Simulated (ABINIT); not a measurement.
## Mo: heat capacity C_V against temperature, fitted and tested on a withheld row

System: Mo, 1 Mo in the cell, space group Im-3m. Cell as run: a = 2.738, b = 2.738, c = 2.738 Å, angles 109.5, 109.5, 109.5°, 1 atoms. From the study “Mo (Im-3m): electron-phonon coupling”.

Method: DFT PBE, scalar-relativistic, plane waves, PseudoDojo norm-conserving pseudopotentials (ABINIT 10.8.3). Settings shared by all rows: cutoff 36 Ha, 12×12×12 k-mesh, nonlocal form Legendre, Gaussian occupations, smearing width 0.01 Ha, 4×4×4 q-mesh, DOS mesh 20×20×20. The base run prints -0.57 GPa, mostly the error of a finite basis; the relaxation, with a smoothed and higher cutoff, had brought the cell to rest. These are harmonic frequencies at zero temperature: anharmonic shifts and linewidths and thermal expansion are left out.

Harmonic thermodynamic functions per atom, summed over the density of states scaled to three modes an atom; melting is ignored.

Computed values, one withheld:

```csv
temperature (K),heat capacity C_V (J/mol-atom/K)
0,0.00
50,3.95
100,13.87
200,21.27
300,23.21
400,?
500,24.30
600,24.49
700,24.61
800,24.69
900,24.74
1000,24.78
```

Q: What heat capacity C_V should the row at temperature = 400 K hold? Fit a suitable law to the other rows.

**Law.** At high temperature the harmonic heat capacity approaches 3R as C_V = 3R (1 − Θ²/20T² + b/T⁴), a parabola in 1/T², with Θ the second-moment Debye temperature. Only rows above 0.85 × 3R are used. In symbols, C_V = c0 + c1 w + c2 w², w = 10⁴/T², with heat capacity C_V in J/mol-atom/K.

**Fit.** Least squares on 8 rows gives c0 = 24.941, c1 = -16.3034 and c2 = 6.4793.

```csv
temperature (K),w,computed,fit,computed − fit
200,0.25,21.27,21.270,0.000
300,0.11111,23.21,23.210,0.000
500,0.04,24.30,24.299,0.001
600,0.027778,24.49,24.493,-0.003
700,0.020408,24.61,24.611,-0.001
800,0.015625,24.69,24.688,0.002
900,0.012346,24.74,24.741,-0.001
1000,0.01,24.78,24.779,0.001
```

The intercept, 24.94, stands against 3R = 24.94 J/(mol K). From the linear term, Θ = √(−20 × 10⁴ c1 / c0) = 362 K.

**Prediction.** At temperature = 400 K, w = 0.0625, so the law predicts 23.947 J/mol-atom/K. The computed value is 23.95 J/mol-atom/K, within one unit of its last digit of the prediction. The row lies between fitted rows, so this is an interpolation. The miss is of the size of the rounding of the printed values.

Measured cost of this study's runs, whether or not they are used above (ABINIT, PBE, Mo, 1 atom, k-mesh 12×12×12, cutoff 36 Ha), on shared hosts:

| run | q-mesh | hardware | wall time |
| --- | --- | --- | --- |
| single point | – | 8 MPI ranks of Arm Neoverse V2 | 5.1 s |
| phonons by linear response | 4×4×4 | 8 MPI ranks of Arm Neoverse V2 | 13 min |
| phonon density of states | 4×4×4 | 1 thread of Arm Neoverse V2 | 0.68 s |

Each time is that of one step. Some steps read the files of earlier runs, which need not all be listed here.

[Host names and launcher messages were left out of these logs when they were recorded.]

[Logs are printed without paths, hosts, clocks, repeated set-up lines and the standing remarks that a program may print on its own settings, such as how far it seeks lower states.]

[Hosts, paths, dates, database ids (printed as entryN), source tags and the programs' standing remarks are cut or masked in the printed files.]
